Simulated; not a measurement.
# LaCoO3 (Pm-3m): following an unstable mode

Which phase does LaCoO3 (Pm-3m) fall into along its unstable mode, and how much energy does it gain?

Calculated with an electronic-structure code; DFT PBEsol, scalar-relativistic, plane waves, PAW; PAW set soft_1.

### 1. The starting structure

The structure is cubic, space group Pm-3m (No. 221). Conventional cell: a = 3.763 Å, b = 3.763 Å, c = 3.763 Å, α = 90.00°, β = 90.00°, γ = 90.00°. Nearest to La lie 12 O at 2.66 Å. Co has 6 O at 1.88 Å nearest. O has 2 Co at 1.88 Å and 4 La at 2.66 Å nearest. Farther neighbours and most contacts between anions are not listed.

### 2. Response at finite wavevector

The cell comes from relaxations at this level that are not shown. Stability and thermal properties need the whole zone. Linear response on a 2×2×2 q mesh gives force constants as far as a supercell of that size would.

The input, input.yaml:

```yaml
crystal:
  lattice:
    - [3.7631097361, 0.0, 0.0]
    - [0.0, 3.7631097361, 0.0]
    - [0.0, 0.0, 3.7631097361]
  atoms:
    - { symbol: La, position: [0.0, 0.0, 0.0] }
    - { symbol: Co, position: [0.5, 0.5, 0.5] }
    - { symbol: O, position: [0.5, 0.5, 0.0] }
    - { symbol: O, position: [0.0, 0.5, 0.5] }
    - { symbol: O, position: [0.5, 0.0, 0.5] }
kpoints:
  mp_grid: { grid: [12, 12, 12] }
hamiltonian:
  xc: pbesol
  pseudopotentials: { kind: paw, paw: { folder: soft_1 }, xc_functional: pbe }
scf:
  occupations: { method: methfessel_paxton, width: 0.2 }
output:
  eigenvalues: true
phonons:
  method: dfpt
  qmesh: [2, 2, 2]
  temperatures: { t_max: 1000, t_step: 50 }
  qpath:
    path:
      - [[0.0, 0.0, 0.0], [0.0, 0.5, 0.0], [0.5, 0.5, 0.0], [0.0, 0.0, 0.0], [0.5, 0.5, 0.5], [0.0, 0.5, 0.0]]
      - [[0.5, 0.5, 0.5], [0.5, 0.5, 0.0]]
    npoints: 10
```

On the command line:

```
> dft run input.yaml --threads 4 --pin off --max-ram 10240MiB --backend cpu --events-out ev --progress --plain --runs-dir out
```

Numbers of over 12 decimals in the logs are rounded to 6 here.

Log:

```text
Engine: dft, x86_64-unknown-linux-gnu
Pseudopotentials: kind: paw
Pseudopotential: La, paw, valence charge 11, recommended cutoff 420 eV (normal), soft_1/La.paw
Pseudopotential: Co, paw, valence charge 17, recommended cutoff 420 eV (normal), soft_1/Co.paw
Pseudopotential: O, paw, valence charge 6, recommended cutoff 420 eV (normal), soft_1/O.paw
Functional definition: PBEsol
  exchange = pbesol_x
  correlation = pbesol_c
Crystal: 5 atoms, lattice volume = 53.289 Å³
Basis set: ecut = 420 eV, 1021 PW (Γ), exchange–correlation on 54×54×54 points (8 copies of the dense FFT grid, shifted against one another)
Bands: 28, of which v1, the nominal top of the filled ones, is band 23 counted from 1 (22 counted from 0)
Symmetry: 48 space group operations
k-points: 84 of 1728
Non-local potential: La, projectors of the file, l = 0: 3, l = 1: 2, l = 2: 2, l = 3: 3
Non-local potential: Co, projectors of the file, l = 0: 3, l = 1: 2, l = 2: 3, l = 3: 1
Non-local potential: O, projectors of the file, l = 0: 2, l = 1: 2, l = 2: 1
PAW form: soft (Blöchl's): semilocal exchange-correlation on the pseudo side does not see the compensation charge
PAW frozen core: La, regenerated for the run's functional, and the local potential with it (the file was generated under x = pbe(κ = 0.804, μ = 0.219515), c = pbe(β = 0.066725))
PAW frozen core: Co, regenerated for the run's functional, and the local potential with it (the file was generated under x = pbe(κ = 0.804, μ = 0.219515), c = pbe(β = 0.066725))
PAW frozen core: O, regenerated for the run's functional, and the local potential with it (the file was generated under x = pbe(κ = 0.804, μ = 0.219515), c = pbe(β = 0.066725))
PAW one-centre angular grid: La, 590 points (default); XC on 64 Gauss nodes
PAW one-centre angular grid: Co, 590 points (default); XC on 64 Gauss nodes
PAW one-centre angular grid: O, 110 points (default); XC on 64 Gauss nodes
Initial density: superposition of atomic densities (chi_scale 0.1, normalization cell, long waves kept (reshape's long-wave potential 0.00 eV rms))
Initial wavefunctions: pseudopotential atomic-orbital guess
Functional: x = pbesol(κ = 0.804, μ = 0.123457), c = pbesol(β = 0.046)
SCF iter   1: F=—  HF=-12942.210798 eV  |F-HF|=—  |Δ(HF+E_count)|=         —  Δρ=1.90e-1  dr2=1.41e1  ethr=3.10e-3  ⟨swp⟩=4.2  Hψ=8442  notcnv=0
preconditioner: auto → Kerker (q_TF=auto, 2.662 Å⁻¹)  [metal: Δε(μ)=0.005 eV  Ē_g=9.593 eV  σ=0.200 eV  W_gap=0.02  n_scr=18 (ndim 8)  ℏωp=30.5 eV  f_vac=0.000  D(μ)=5.33/eV (n_scr^D=80)]
SCF iter   2: F=—  HF=-12941.083963 eV  |F-HF|=—  |Δ(HF+E_count)|=    1.13e0  S|Δr|=    0.00e0  Δρ=9.10e-2  dr2=3.36e0  ethr=3.10e-3  ⟨swp⟩=2.2  Hψ=4429  notcnv=0  defer=28
SCF iter   3: F=—  HF=-12940.751218 eV  |F-HF|=—  |Δ(HF+E_count)|=   3.33e-1  S|Δr|=    0.00e0  Δρ=1.91e-2  dr2=2.17e-1  ethr=3.10e-3  ⟨swp⟩=2.3  Hψ=3403  notcnv=0  defer=26
SCF iter   4: F=—  HF=-12940.725481 eV  |F-HF|=—  |Δ(HF+E_count)|=   2.57e-2  S|Δr|=    0.00e0  Δρ=5.42e-3  dr2=2.24e-2  ethr=4.72e-4  ⟨swp⟩=2.0  Hψ=3097  notcnv=0  defer=22
SCF iter   5: F=—  HF=-12940.723338 eV  |F-HF|=—  |Δ(HF+E_count)|=   2.14e-3  S|Δr|=    0.00e0  Δρ=2.75e-3  dr2=1.94e-3  ethr=4.87e-5  ⟨swp⟩=2.7  Hψ=4002  notcnv=0  defer=24
SCF iter   6: F=—  HF=-12940.722666 eV  |F-HF|=—  |Δ(HF+E_count)|=   6.72e-4  S|Δr|=    0.00e0  Δρ=6.34e-4  dr2=2.71e-4  ethr=4.22e-6  ⟨swp⟩=2.0  Hψ=4273  notcnv=0  defer=25
SCF iter   7: F=—  HF=-12940.722630 eV  |F-HF|=—  |Δ(HF+E_count)|=   3.60e-5  S|Δr|=    0.00e0  Δρ=1.82e-4  dr2=3.78e-5  ethr=5.88e-7  ⟨swp⟩=2.0  Hψ=3165  notcnv=0  defer=25
SCF iter   8: F=—  HF=-12940.722626 eV  |F-HF|=—  |Δ(HF+E_count)|=   4.32e-6  S|Δr|=    0.00e0  Δρ=4.74e-5  dr2=1.17e-6  ethr=8.23e-8  ⟨swp⟩=2.1  Hψ=3469  notcnv=0  defer=24
SCF iter   9: F=—  HF=-12940.722625 eV  |F-HF|=—  |Δ(HF+E_count)|=   9.34e-7  S|Δr|=    0.00e0  Δρ=1.07e-5  dr2=3.78e-8  ethr=2.55e-9  ⟨swp⟩=2.0  Hψ=3783  notcnv=0  defer=22
SCF iter  10: F=—  HF=-12940.722625 eV  |F-HF|=—  |Δ(HF+E_count)|=   2.22e-9  S|Δr|=    0.00e0  Δρ=1.65e-6  dr2=1.63e-9  ethr=8.22e-11  ⟨swp⟩=2.1  Hψ=3916  notcnv=0  defer=22
SCF iter  11: F=—  HF=-12940.722625 eV  |F-HF|=—  |Δ(HF+E_count)|=  2.64e-10  S|Δr|=    0.00e0  Δρ=3.96e-7  dr2=6.25e-11  ethr=3.55e-12  ⟨swp⟩=2.0  Hψ=3717  notcnv=0  defer=22
SCF iter  12: F=-12940.722625 eV  HF=-12940.722625 eV  |F-HF|=3.64e-12  |Δ(HF+E_count)|=  9.09e-12  S|Δr|=    0.00e0  Δρ=5.03e-8  dr2=1.25e-12  ethr=1.00e-12  ⟨swp⟩=7.9  Hψ=11698  notcnv=0
the search or the solves at the SCF's close seem to have found levels that the self-consistency loop had missed (the run counts 1). By its estimate they hold under 1e-12 electrons; where the run keeps them, the occupations were computed again with them
SCF 1 converged in 12 iterations: F = -12940.722625 eV  dr2 = 1.25e-12
  greatest PAW one-centre occupation: 1.000 electrons in one spin orbital (limit 2), on the Co atom at site 1 (counted from 0), in its partial waves of l = 1
Initial density: read from a saved state, or passed on in memory by an earlier SCF of this step, an earlier step, the calling program or the single point that the run made first
iter 1 solved again at ethr=4.49e-8 eV; its pass at ethr=3.10e-3 eV (dr2=2.07e-5 eV) is discarded
SCF iter   1: F=—  HF=-12940.722625 eV  |F-HF|=—  |Δ(HF+E_count)|=         —  Δρ=6.22e-7  dr2=1.55e-10  ethr=4.49e-8  ⟨swp⟩=3.4  Hψ=15629  notcnv=0
eigensolver tolerance schedule: the retry pair's looser diagonalisation over-reported the residual by 133585.09 of it (diagonalisation noise at an unbounded share of the residual, at the tolerance the schedule requests for it); recorded, not acted on — ethr = c·dr2/N_el stays at c = 1.0e-1
preconditioner: auto → Kerker (q_TF=auto, 2.662 Å⁻¹)  [metal: Δε(μ)=0.023 eV  Ē_g=10.454 eV  σ=0.200 eV  W_gap=0.10  n_scr=18 (ndim 8)  ℏωp=30.5 eV  f_vac=0.000  D(μ)=4.33/eV (n_scr^D=56)]
SCF iter   2: F=—  HF=-12940.722625 eV  |F-HF|=—  |Δ(HF+E_count)|=   4.33e-7  S|Δr|=    0.00e0  Δρ=3.76e-7  dr2=4.49e-11  ethr=1.00e-12  ⟨swp⟩=3.8  Hψ=6771  notcnv=0
SCF iter   3: F=—  HF=-12940.722625 eV  |F-HF|=—  |Δ(HF+E_count)|=  3.64e-12  S|Δr|=    0.00e0  Δρ=2.16e-7  dr2=1.49e-11  ethr=1.00e-12  ⟨swp⟩=1.0  Hψ=2352  notcnv=0
SCF iter   4: F=-12940.722625 eV  HF=-12940.722625 eV  |F-HF|=1.82e-12  |Δ(HF+E_count)|=  3.64e-12  S|Δr|=    0.00e0  Δρ=8.57e-8  dr2=2.48e-12  ethr=1.00e-12  ⟨swp⟩=2.9  Hψ=5590  notcnv=0
SCF 2 converged in 4 iterations: F = -12940.722625 eV  dr2 = 2.48e-12
phonons: the bands overlap, so this run is a metal and interpolates without the dipole-dipole term. If the crystal is really an insulator or semiconductor, its LO-TO splitting is missing
NSCF: frozen V_eff on 84 k-points
NSCF: frozen V_eff on 343 k-points
DFPT response loops at q = (0, 0, 0) (fractional): preconditioner auto → Kerker (q_TF=auto, 2.662 Å⁻¹) (partly filled bands, converged f_vac=0.000); β = 1.00, the filter's whole step (`scf.mixing.beta` (0.50) is not read by the response loops under this deck's `scf.mixing.preconditioner`; to damp them name `kerker` or `kerker_dos`, under which they read `scf.mixing.beta`, and type it under 1.00, their step now; both keys bind the ground state too); Broyden in place of MSR1
NSCF: frozen V_eff on 686 k-points
DFPT response loops at q = (0, 0, -0.5) (fractional): mixed as the last ones told, above
NSCF: frozen V_eff on 686 k-points
DFPT response loops at q = (0, -0.5, -0.5) (fractional): mixed as the last ones told, above
NSCF: frozen V_eff on 686 k-points
DFPT response loops at q = (-0.5, -0.5, -0.5) (fractional): mixed as the last ones told, above
SCF converged after 12 iterations
Stability not checked: this state was not tested for a lower state beside it, because cold or Methfessel-Paxton smearing, or corrected tetrahedra, fill the levels in a way that the test cannot read (fill_not_monotonic; see scf.lower_state_search)
Free energy (F): -12940.722625 eV
Harris-Foulkes:  -12940.722625 eV  (|F-HF|=3.64e-12)
Internal energy: -12940.732787 eV  (E = F + TS)
E sigma→0 (E₀):  -12940.725165 eV
Entropy (-TS):   0.010162 eV (2.032 meV/atom)
Fermi energy:    14.502668 eV
Step filling:    the computed levels leave a gap of 0.0133 eV = 0.1 smearing widths at the electron count; against every level under it full and every level over it empty, smearing changes F+E_penalty+E_count by +4.749 meV and its σ→0 estimate by +2.209 meV
--- Per-component energies (eV) ---
  E_band       = -219.725408
  E_kinetic    = 984.732343
  E_local      = -4694.203628  (includes V_loc(G=0)·N_el)
  E_nonlocal   = 683.701651
  E_hartree    = 2049.060317
  E_xc         = -447.742642
  E_vxc        = -538.231796  (∫ρ·V_xc dr)
  E_paw        = -7336.536194  (= ΣΔE_a)
  E_vpaw       = -753.846771  (= ΣTr[D̂ρ^β])
  E_aug_tail   = 0.002207  (compensation charges beyond the density's cutoff)
  E_ewald      = -4180.210161
  E_core_change = 0.463320  (= ΣΔE_core)
  E_smearing   = 0.010162  (= −TS)
  E_closure    = -0.000000  (closes the sum)
  Σ components = -12940.722625   (vs F -12940.722625, Δ=0.00e0)
--- Band table (eV; the first three rows and the last of 84) ---
  k-point 0: bands = [... 19 lower, 12.6496, 12.8774, 12.8774, 12.8774, 13.9334, 13.9334, 16.7153, 16.7153, ... 1 higher]
  k-point 1: bands = [... 19 lower, 12.5826, 12.6537, 13.0712, 13.0712, 13.9367, 14.2574, 16.8277, 16.8629, ... 1 higher]
  k-point 2: bands = [... 19 lower, 12.4514, 12.6650, 13.4406, 13.4406, 13.9435, 14.7993, 17.1126, 17.2299, ... 1 higher]
  k-point 83: bands = [... 19 lower, 12.9145, 14.7908, 14.7908, 14.7908, 17.8713, 17.8713, 17.8713, 18.0739, ... 1 higher]
--- Phonons (Γ-DFPT): 4 representative perturbations + reference (Σ response iterations 15) ---
  ASR residual: 3.873e-5 → 0.000e0 eV/Å²; symmetrization residual: 3.700e-6 eV/Å²
  ASR residual per site (eV/Å²): 1.67e-5 3.87e-5 1.58e-5 1.58e-5 1.58e-5
  Γ frequencies (cm⁻¹): 0.00 0.00 0.00 43.33 43.33 43.33 126.31 126.31 126.31 185.12 185.12 185.12 577.49 577.49 577.49
--- Phonons (arbitrary-q DFPT): 4 irreducible q on the 2×2×2 mesh ---
  q = [0.0000, 0.0000, 0.0000] (star 1, of the zone-centre solve; hermiticity 4.39e-7, symmetrization 1.12e-12): -0.00 -0.00 0.00 43.33 43.33 43.33 126.31 126.31 126.31 185.12 185.12 185.12 577.49 577.49 577.49
  q = [0.0000, 0.0000, -0.5000] (star 3, 9 solved perturbations in 2646 linear systems a pass and spin channel, the states on 343 of 1728 k-point pairs; hermiticity 3.27e-7, symmetrization 1.40e-12): 86.43 86.43 131.19 131.19 152.89 152.89 167.49 177.04 214.56 214.56 277.06 353.29 571.60 571.60 656.23
  q = [0.0000, -0.5000, -0.5000] (star 3, 9 solved perturbations in 2646 linear systems a pass and spin channel, the states on 343 of 1728 k-point pairs; hermiticity 3.58e-7, symmetrization 1.07e-13): -196.57 67.46 67.46 80.99 178.68 178.68 201.47 201.47 255.74 329.18 329.18 382.40 563.49 632.09 683.98
  q = [-0.5000, -0.5000, -0.5000] (star 1, 4 solved perturbations in 931 linear systems a pass and spin channel, the states on 343 of 1728 k-point pairs; hermiticity 9.49e-8, symmetrization 1.76e-13): -222.95 -222.95 -222.95 115.31 115.31 115.31 294.02 294.02 294.02 359.27 359.27 359.27 627.26 627.26 710.48
  sum rule: each row above includes the acoustic sum rule's correction from the zone centre's row sums; it moved no ω² by more than (0.52 cm⁻¹)²
  mesh force constants: q→R imaginary residual 1.13e-17; ASR residual 3.873e-5 → 0.000e0 eV/Å²; symmetrization residual 1.421e-14 eV/Å²
  interpolated dispersion: 62 rows × 15 modes
  density of states and harmonic sums: on the 16×16×16 q-mesh, interpolated from the force constants of a 2×2×2 supercell (no non-analytic term)
  largest difference from the sums on the solved wave vectors: F 8.32e-2 eV, S 1.14e-4 and C_V 3.83e-5 eV/K
  zero-point energy: 0.242902 eV/cell   skipped modes (ω ≤ 0): 244, of them read as no rigid motion or as one in doubt: 241 (1.480e0 modes/cell left out, lowest -222.95 cm⁻¹)   left out of the sums: 9.87e-2 of the cell's modes: C_V's classical limit lies that fraction below 3 k_B per atom; for a crystal, a wire or a layer, F and S can be off by more, and a phonons.interpolated_qmesh denser along its periods is the remedy for the sampling
```

It took 9.3 min on 4 threads of Intel Xeon Platinum 8259CL at 2.50GHz (Skylake/Cascade Lake), shared host; peak memory 1.9 GiB; 35 min of CPU time.

In the SCF lines HF is the Harris–Foulkes energy and dr2 the Hartree energy of the density residual, in eV; the loop may stop once dr2 is under the threshold and the program's other checks hold. Hψ counts applications of the Hamiltonian.

This run has no spin polarisation, although Co can carry a moment.

Numbers from this step:

```
volume per atom                                         : 10.66 Å³
gap on the k-mesh                                       : 0 eV
sum-rule residual before enforcement                    : 3.87e-5 eV/Å²
lowest frequency on the path                            : -223.0 cm⁻¹
point group                                             : m-3m
highest frequency on the path or at a solved wavevector : 710.5 cm⁻¹
highest optical mode at the zone centre (no LO-TO term) : 577.5 cm⁻¹
lowest optical zone-centre mode                         : 43.33 cm⁻¹
lowest mode on the q mesh (acoustic modes at Γ apart)   : -222.9 cm⁻¹
```

Frequencies (cm⁻¹) solved at each irreducible wavevector; negative means imaginary. Frequencies by wavevector, by row:

| q in reciprocal lattice units | star | mode 1 | mode 2 | mode 3 | mode 4 | mode 13 | mode 14 | mode 15 |
| --- | --- | --- | --- | --- | --- | --- | --- | --- |
| 0 0 0 | 1 | 0 | 0 | 0 | 43.3 | 577.5 | 577.5 | 577.5 |
| 0 0 -0.5 | 3 | 86.4 | 86.4 | 131.2 | 131.2 | 571.6 | 571.6 | 656.2 |
| 0 -0.5 -0.5 | 3 | -196.6 | 67.5 | 67.5 | 81 | 563.5 | 632.1 | 684 |
| -0.5 -0.5 -0.5 | 1 | -222.9 | -222.9 | -222.9 | 115.3 | 627.3 | 627.3 | 710.5 |

Interpolated from a 2×2×2 q mesh, rough between the solved points. The phonon branches at the labelled points (cm⁻¹):

| point | branch 1 | branch 2 | branch 3 | branch 4 | branch 12 | branch 13 | branch 14 | branch 15 |
| --- | --- | --- | --- | --- | --- | --- | --- | --- |
| Γ | 0 | 0 | 0 | 43 | 185 | 578 | 578 | 578 |
| halfway | 70 | 70 | 98 | 98 | 275 | 574 | 574 | 616 |
| X | 86 | 86 | 131 | 131 | 353 | 572 | 572 | 656 |
| halfway | -154 | 84 | 99 | 116 | 357 | 568 | 607 | 664 |
| M | -197 | 68 | 68 | 81 | 382 | 564 | 632 | 684 |
| halfway | -124 | 81 | 110 | 112 | 306 | 571 | 602 | 628 |
| Γ | 0 | 0 | 0 | 43 | 185 | 578 | 578 | 578 |
| halfway | -146 | -50 | -50 | 109 | 301 | 599 | 599 | 640 |
| R | -223 | -223 | -223 | 115 | 359 | 627 | 627 | 710 |
| halfway | -178 | -104 | -84 | 98 | 333 | 597 | 610 | 672 |
| X | 86 | 86 | 131 | 131 | 353 | 572 | 572 | 656 |
| jump to R | -223 | -223 | -223 | 115 | 359 | 627 | 627 | 710 |
| halfway | -210 | -156 | -156 | 102 | 344 | 599 | 630 | 693 |
| M | -197 | 68 | 68 | 81 | 382 | 564 | 632 | 684 |

Symmetry leaves 4 wavevectors to solve. The lowest mode among them, the acoustic zeros apart, lies at q = (-0.5, -0.5, -0.5) and is imaginary, 222.9i cm⁻¹, so the energy falls along it.

### 3. The mode frozen in, largest atomic shift 0 Å

The mode followed lies at q = (-0.5, -0.5, -0.5) with frequency 223.0i cm⁻¹ and is 3-fold degenerate, the softest among the wavevectors solved. At small amplitude the distorted cell has space group no. 167 by a symmetry search on the positions. The undistorted cell that holds it gives the zero of energy on the same k mesh.

System of this step: LaCoO3. It takes space group Pm-3m (No. 221, cubic). The conventional cell has a = 3.763 Å, b = 3.763 Å, c = 3.763 Å, α = 90.00°, β = 90.00°, γ = 90.00°. Nearest to La lie 12 O at 2.66 Å. Nearest to Co lie 6 O at 1.88 Å. Nearest to O lie 2 Co at 1.88 Å and 4 La at 2.66 Å. Farther neighbours and most contacts between anions are not listed.

The input, input.yaml:

```yaml
crystal:
  lattice:
    - [3.7631097361, 3.7631097361, 0.0]
    - [3.7631097361, 0.0, 3.7631097361]
    - [3.7631097361, 0.0, -3.7631097361]
  atoms:
    - { symbol: La, position: [0.0, 0.5, 0.5] }
    - { symbol: La, position: [0.0, 0.0, 0.0] }
    - { symbol: Co, position: [0.5, 0.25, 0.75] }
    - { symbol: Co, position: [0.5, 0.75, 0.25] }
    - { symbol: O, position: [0.5, 0.5, 0.5] }
    - { symbol: O, position: [0.5, 0.0, 0.0] }
    - { symbol: O, position: [0.5, 0.0, 0.5] }
    - { symbol: O, position: [0.5, 0.5, 0.0] }
    - { symbol: O, position: [0.0, 0.0, 0.5] }
    - { symbol: O, position: [0.0, 0.5, 0.0] }
kpoints:
  mp_grid: { grid: [10, 10, 10] }
hamiltonian:
  xc: pbesol
  pseudopotentials: { kind: paw, paw: { folder: soft_1 }, xc_functional: pbe }
scf:
  occupations: { method: methfessel_paxton, width: 0.2 }
output:
  forces: true
  stress: true
  eigenvalues: true
```

Log:

```text
[...]
Crystal: 10 atoms, lattice volume = 106.579 Å³
Basis set: ecut = 420 eV, 2085 PW (Γ), exchange–correlation on 72×72×72 points (8 copies of the dense FFT grid, shifted against one another)
Bands: 56, of which v1, the nominal top of the filled ones, is band 46 counted from 1 (45 counted from 0)
Symmetry: 96 space group operations
[...]
k-points: 47 of 1000
[...]
k-point 0: bands = [... 42 lower, 12.9145, 13.9296, 13.9296, 14.7892, 14.7892, 14.7892, 16.7159, 16.7159, ... 6 higher]
  k-point 1: bands = [... 42 lower, 12.9908, 14.1352, 14.1352, 14.7432, 14.7497, 14.7497, 16.8544, 16.8544, ... 6 higher]
  k-point 2: bands = [... 42 lower, 13.1730, 14.5781, 14.5781, 14.6146, 14.6374, 14.6374, 17.1817, 17.1817, ... 6 higher]
  k-point 46: bands = [... 42 lower, 14.2451, 14.2804, 14.3011, 14.3328, 14.5579, 14.7356, 16.6647, 17.2702, ... 6 higher]
[key lines of the parts left out:]
SCF converged after 9 iterations
Free energy (F): -25881.441046 eV
Fermi energy:    14.505004 eV
P = ⅓ Tr σ = -0.0051 GPa (-0.051 kbar)
```

The job ended after 11 s (4 threads; peak memory 0.68 GiB).

This step gave:

| Quantity | Value |
| --- | --- |
| pressure | -0.005130 GPa |
| energy from the undistorted cell | 0 meV/atom |

The run ends at a pressure of -0.01 GPa.

[end of part 1 of 3]

[Logs are printed without paths, hosts, clocks, repeated set-up lines and the standing remarks that a program may print on its own settings, such as how far it seeks lower states.]

[Hosts, paths, dates, database ids (printed as entryN), source tags and the programs' standing remarks are cut or masked in the printed files.]
